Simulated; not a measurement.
# The antisite Se_Zn in ZnSe (F-43m) at charge 0

Aim: the structure, spin and electronic states of Se_Zn in ZnSe (F-43m) with charge 0. The model is a cell of 54 host atoms with 1 Zn taken out and 1 Se put in.

Calculated with an electronic-structure code; plane-wave PAW DFT, r2SCAN; relaxation and single points of a defect supercell.

## Step 1: The structure

The cell holds 54 atoms: 26 Zn and 28 Se. Its edges and angles: a = 12.017 Å, b = 12.017 Å, c = 12.017 Å, α = 60.0°, β = 60.0°, γ = 60.0°. It derives from ZnSe (space group F-43m). Nearest the centre at fractional (0.333, 0.667, 0.667): Se35 at 0.00 Å, Se30 at 2.45 Å, Se34 at 2.45 Å, Se36 at 2.45 Å, Se18 at 2.45 Å, Zn53 at 4.01 Å, Zn51 at 4.01 Å, Zn47 at 4.01 Å.

As a file:

```xyz
54
Lattice="0.0000 8.4973 8.4973 8.4973 0.0000 8.4973 8.4973 8.4973 0.0000" Properties=species:S:1:pos:R:3 pbc="T T T"
Zn    0.0000    0.0000    0.0000
Se    1.4162    1.4162    1.4162
Zn    2.8324    2.8324    0.0000
Se    4.2487    4.2487    1.4162
Zn    5.6649    5.6649    0.0000
Se    7.0811    7.0811    1.4162
Zn    2.8324    0.0000    2.8324
Se    4.2487    1.4162    4.2487
Zn    5.6649    2.8324    2.8324
Se    7.0811    4.2487    4.2487
Zn    8.4973    5.6649    2.8324
Se    9.9135    7.0811    4.2487
Zn    5.6649    0.0000    5.6649
Se    7.0811    1.4162    7.0811
Zn    8.4973    2.8324    5.6649
Se    9.9135    4.2487    7.0811
Zn   11.3298    5.6649    5.6649
Se   12.7460    7.0811    7.0811
Zn    0.0000    2.8324    2.8324
Se    1.4162    4.2487    4.2487
Zn    2.8324    5.6649    2.8324
Se    4.2487    7.0811    4.2487
Zn    5.6649    8.4973    2.8324
Se    7.0811    9.9135    4.2487
Zn    2.8324    2.8324    5.6649
Se    4.2487    4.2487    7.0811
Zn    5.6649    5.6649    5.6649
Se    7.0811    7.0811    7.0811
Zn    8.4973    8.4973    5.6649
Se    9.9135    9.9135    7.0811
Zn    5.6649    2.8324    8.4973
Se    7.0811    4.2487    9.9135
Zn    8.4973    5.6649    8.4973
Se    9.9135    7.0811    9.9135
Se   11.3298    8.4973    8.4973
Se   12.7460    9.9135    9.9135
Zn    0.0000    5.6649    5.6649
Se    1.4162    7.0811    7.0811
Zn    2.8324    8.4973    5.6649
Se    4.2487    9.9135    7.0811
Zn    5.6649   11.3298    5.6649
Se    7.0811   12.7460    7.0811
Zn    2.8324    5.6649    8.4973
Se    4.2487    7.0811    9.9135
Zn    5.6649    8.4973    8.4973
Se    7.0811    9.9135    9.9135
Zn    8.4973   11.3298    8.4973
Se    9.9135   12.7460    9.9135
Zn    5.6649    5.6649   11.3298
Se    7.0811    7.0811   12.7460
Zn    8.4973    8.4973   11.3298
Se    9.9135    9.9135   12.7460
Zn   11.3298   11.3298   11.3298
Se   12.7460   12.7460   12.7460
```

The host's dielectric constants go in as inputs: 7.48 for the electrons alone, 10.54 with the ions, computed on the host (DFPT, PBEsol, on the r2SCAN cell), and a cell off the functional's own equilibrium shifts the ionic part.

The cell's shortest repeat is 12.0 Å.

## Step 2: Relaxation, r2SCAN

Random displacements of about 0.05 Å break the site symmetry at the start, so that the relaxation can reach a distorted minimum if there is one. Forces are taken at one point at (¼, ¼, ¼).

File q0.relax/input.yaml:

```yaml
crystal:
  lattice:
    - [0.0, 2.8324425, 2.8324425]
    - [2.8324425, 0.0, 2.8324425]
    - [2.8324425, 2.8324425, 0.0]
  atoms:
    - { symbol: Zn, position: [0.0, 0.0, 0.0] }
    - { symbol: Se, position: [0.25, 0.25, 0.25] }
  supercell: [3, 3, 3]
  defects: [{ substitution: { at: 34, symbol: Se } }]
basis:
  ecutwfc: 500
  xc_grid: 2
hamiltonian:
  xc: r2scan
  pseudopotentials: { kind: paw, paw: { folder: soft_1 } }
kpoints:
  mp_grid: { grid: [1, 1, 1], shift: [0.25, 0.25, 0.25] }
scf:
  occupations: { method: fixed }
  max_iter: 80
output:
  forces: true
  charged_corrections: { epsilon: 7.48, static_epsilon: 10.54 }
relax:
  f_tol: 0.02
  max_steps: 80
  random_displacement: { amplitude: 0.05, seed: 5046 }
checkpoint:
  write: "../q0.relax.run"
  compress: false
  write_wavefunctions: true
  write_every: 100000
```

On the command line:

```sh
$ dft run input.yaml --threads 32 --pin off --max-ram 56524MiB --backend cuda --events-out ev --progress --plain --runs-dir out --max-vram 78GiB
```

The program printed:

```text
[... repeated set-up lines and file paths are left out, and long positions are rounded to six places ...]
Engine: dft, aarch64-unknown-linux-gnu
[...]
Pseudopotential: Zn, paw, valence charge 12, recommended cutoff 500 eV (meta_gga), soft_1/Zn.paw
Pseudopotential: Se, paw, valence charge 16, recommended cutoff 500 eV (meta_gga), soft_1/Se.paw
Functional definition: r2SCAN
[...]
Crystal: 54 atoms, lattice volume = 1227.092 Å³
Basis set: ecut = 500 eV, 30923 PW (Γ), exchange–correlation on 180×180×180 points (8 copies of the dense FFT grid, shifted against one another)
Bands: 456, of which v1, the nominal top of the filled ones, is band 380 counted from 1 (379 counted from 0)
[...]
k-points: 1
[...]
Functional: x = r2scan, c = r2scan; τ floored in thin density (d = 2e-4 eV/Å³)
[...]
relax step   1: F+E_penalty+E_count = -239891.65530608 eV  Δ(F+E_penalty+E_count) = +0.000e0 eV  max|allowed force component| = 3.939e0 eV/Å  Δτ_max = 0.0000 Å  (22 SCF iters, dr2 threshold 1.00e-5 eV [...]
[... the SCF cycles and remarks between the steps are left out from here to the last step ...]
relax step   9: F+E_penalty+E_count = -239895.01453550 eV  Δ(F+E_penalty+E_count) = -8.797e-4 eV  max|allowed force component| = 3.292e-2 eV/Å  Δτ_max = 0.0118 Å  (6 SCF iters, dr2 threshold 1.35e-6 e [...]
relax step  10: F+E_penalty+E_count = -239895.01382889 eV  Δ(F+E_penalty+E_count) = +7.066e-4 eV  max|allowed force component| = 5.893e-2 eV/Å  Δτ_max = 0.0204 Å  (8 SCF iters, rejected (line search))
[...]
relax step  11: F+E_penalty+E_count = -239895.01479703 eV  Δ(F+E_penalty+E_count) = -2.615e-4 eV  max|allowed force component| = 5.727e-3 eV/Å  Δτ_max = 0.0099 Å  (8 SCF iters, accepted)
[...]
SCF converged after 2 iterations
[...]
--- Relaxed structure (11 steps of the walk, 9 accepted, 0 SCFs on fresh bases) ---
[...]
```

Elapsed: 13 s, on 1 × NVIDIA GB200 with 32 threads of Arm Neoverse V2, shared host; peak memory 2.1 GiB.

Relaxation path:

```csv
step,energy less that of the first step (eV),largest force component (eV/Å)
1,0.0000,3.9394
2,-1.8184,2.0579
3,-2.7042,1.1441
4,-3.1427,0.5157
5,-3.2648,0.2500
6,-3.3397,0.1818
7,-3.2966,0.4347
8,-3.3583,0.0817
9,-3.3592,0.0329
10,-3.3585,0.0589
11,-3.3595,0.0057
```

Relaxation steps 7, 10 were tried and not accepted.

The atoms that moved most (Å, from the sites as typed, ahead of the random displacement):

```csv
atom,dx,dy,dz,length
Se35,0.456,0.455,-0.584,0.869
Se18,0.255,-0.206,-0.109,0.345
Se30,-0.205,0.255,-0.109,0.345
Zn47,-0.122,0.044,0.112,0.171
Zn5,0.044,-0.122,0.112,0.171
Zn33,0.050,0.050,0.095,0.118
Zn51,0.033,-0.105,-0.029,0.114
Zn21,-0.105,0.033,-0.029,0.114
```

The largest force component ends at 0.0057 eV/Å, within the tolerance of 0.02 eV/Å. The energy fell by 3.36 eV, counted from the randomly displaced start.

Neighbours of Se35 at the end:

```csv
atom,distance (Å)
Se36,2.477
Se30,2.584
Se18,2.584
Se34,3.276
Zn13,3.387
Zn25,3.387
Zn31,3.490
Se8,3.854
```

## Step 3: Single point on the relaxed structure

The relaxed structure is kept and the sampling changed to a 2×2×2 shifted mesh. This run also reports how far each state near the gap is spread.

The sampling is now a 2×2×2 shifted mesh.

File q0.point/input.yaml:

```yaml
crystal:
  checkpoint: "../q0.relax.run"
  host: checkpoint
basis:
  ecutwfc: 500
  xc_grid: 2
hamiltonian:
  xc: r2scan
  pseudopotentials: { kind: paw, paw: { folder: soft_1 } }
kpoints:
  mp_grid: { grid: [2, 2, 2], shift: [0.5, 0.5, 0.5] }
scf:
  occupations: { method: fermi_dirac, width: 0.01 }
  max_iter: 80
output:
  forces: true
  eigenvalues: true
  charged_corrections:
    epsilon: 7.48
    static_epsilon: 10.54
    defect_position: [0.333333, 0.666667, 0.666667]
  eigenstates: { localisation: true }
  populations: true
  band_densities: [{ bands: [v1, v1] }, { bands: [c1, c1] }]
  write_density: true
  write_potential: true
  volumetric_format: npy
  elf: true
checkpoint:
  read: "../q0.relax.run"
  write: "../q0.point.run"
  compress: false
  write_wavefunctions: false
  write_every: 100000
```

The program printed:

```text
crystal.checkpoint: the structure is that of <dir>, a `relax` run, at its step 11: its result, under r2scan at a charge of 0 e; 54 atoms read, 0 with a starting moment; crystal.structure_sha256 for th [...]
[...]
Crystal: 54 atoms, lattice volume = 1227.092 Å³
Basis set: ecut = 500 eV, 30923 PW (Γ), exchange–correlation on 180×180×180 points (8 copies of the dense FFT grid, shifted against one another)
Bands: 456, of which v1, the nominal top of the filled ones, is band 380 counted from 1 (379 counted from 0)
[...]
SCF iter   2: F=—  HF=-239897.739741 eV  |F-HF|=—  |Δ(HF+E_count)|=   9.15e-3  Δρ=1.18e-3  dr2=2.24e-2  dr2_τ=1.58e-4  ethr=9.39e-6  ⟨swp⟩=2.5  Hψ=2335  notcnv=0
[...]
SCF iter   7: F=—  HF=-239897.737399 eV  |F-HF|=—  |Δ(HF+E_count)|=   4.60e-6  Δρ=8.46e-6  dr2=7.44e-7  dr2_τ=1.35e-8  ethr=1.19e-9  ⟨swp⟩=2.0  Hψ=3344  notcnv=0
SCF iter   8: F=—  HF=-239897.737399 eV  |F-HF|=—  |Δ(HF+E_count)|=   1.31e-7  Δρ=3.05e-6  dr2=1.22e-7  dr2_τ=4.08e-9  ethr=9.80e-11  ⟨swp⟩=2.0  Hψ=3344  notcnv=0
[...]
SCF 1 converged in 9 iterations: F = -239897.737399 eV  dr2 = 2.60e-8
[...]
SCF converged after 9 iterations
[...]
--- Löwdin populations: 54 sites ---
[...]
spilling = 0.006442 (of n_electrons = 760.000000)
--- Band densities, each state counted as filled ---
[...]
```

Elapsed: 5.9 s, on 1 × NVIDIA GB200 with 32 threads; peak memory 2.8 GiB.

The column dr2 measures how far the density is from self-consistency, as an energy; F and HF (Harris–Foulkes) agree once it is small.

Under r2SCAN at a 2×2×2 shifted mesh the largest force component on this structure is 0.26 eV/Å, so it isn't at rest in these settings.

From eigenstates.tsv, first k-point; energies on the run's zero. The participation number counts the atoms that a state is spread over, of 54; bands count from 0.

```csv
spin,band,energy (eV),occupation,participation,largest share on,share
both,374,5.749,2.00,34.1,Se18,0.06
both,375,5.793,2.00,35.6,Se34,0.07
both,376,6.016,2.00,19.7,Se18,0.13
both,377,6.199,2.00,36.7,Se34,0.05
both,378,6.283,2.00,24.9,Se18,0.09
both,379,6.587,2.00,4.6,Se35,0.34
both,380,8.284,0.00,4.9,Se35,0.37
both,381,8.685,0.00,5.1,Se35,0.35
both,382,8.789,0.00,51.0,Zn1,0.03
both,383,9.438,0.00,41.6,Zn23,0.04
both,384,9.685,0.00,33.4,Zn37,0.08
```

Under r2SCAN at the first k-point of a 2×2×2 shifted mesh, the highest filled state is spread over 5 of 54 atoms, and the lowest empty one, 1.70 eV above it, is spread over 5 of 54 atoms.

From the caveats of place-levels on the r2SCAN run of this state at a 2×2×2 shifted mesh, each cut to its opening words:

- charge 0: its sublattices stand up to 0.0096 Å off the host's, which by the two runs' forces adds about +0.02 eV to its energy against the host's, and moves the band [...]

## Step 4: Results

| Quantity | Value |
| --- | --- |
| charge | 0 |
| total moment | none, the run has no spin polarisation |
| energy gained in the first finished relaxation of this state as set up | 3.36 eV, from the randomly displaced start |
| largest displacement from the ideal sites | 0.87 Å |
| neighbours of Se35 | Se 2.48, Se 2.58, Se 2.58, Se 3.28, Zn 3.39, Zn 3.39 Å |
| move of Se35 off its site | 0.87 Å |
| highest filled state at the first k-point | spread over 5 of 54 atoms |
| lowest empty state at the first k-point | 1.70 eV above it, spread over 5 of 54 atoms |

At charge 0 the cell relaxes by 3.36 eV from its start (a figure that depends in part on that start) in its first finished relaxation; after the last one (r2SCAN) atoms stand up to 0.87 Å from the ideal sites; at the first k-point the highest filled state is spread over 5 of 54 atoms and the lowest empty one lies 1.70 eV above it. place-levels (r2SCAN) holds charge 0 at 0 μB, and puts (+1/0) at 0.43 eV and (0/−1) at 1.54 eV above the valence top, with a gap of 1.86 eV. The energy fell by 3.359 eV from the randomly displaced start; against the sites as typed, Se35 ends farthest off, by 0.87 Å. Se35 ends 0.87 Å from where it was put, so the defect's name tells the start alone. Keep in mind: r2SCAN makes the gap too small and tends to spread out bound carriers; force components of up to 0.26 eV/Å remain in a run at the final settings.

[Logs are printed without paths, hosts, clocks, repeated set-up lines and the standing remarks that a program may print on its own settings, such as how far it seeks lower states.]

[Hosts, paths, dates, database ids (printed as entryN), source tags and the programs' standing remarks are cut or masked in the printed files.]

[A defect's name tells the site on which it was built; relaxed atoms can leave that site.]

[For some hosts the program warned that the k-mesh of the response run may be too coarse for force constants and the static dielectric constant; such warnings are not shown here.]
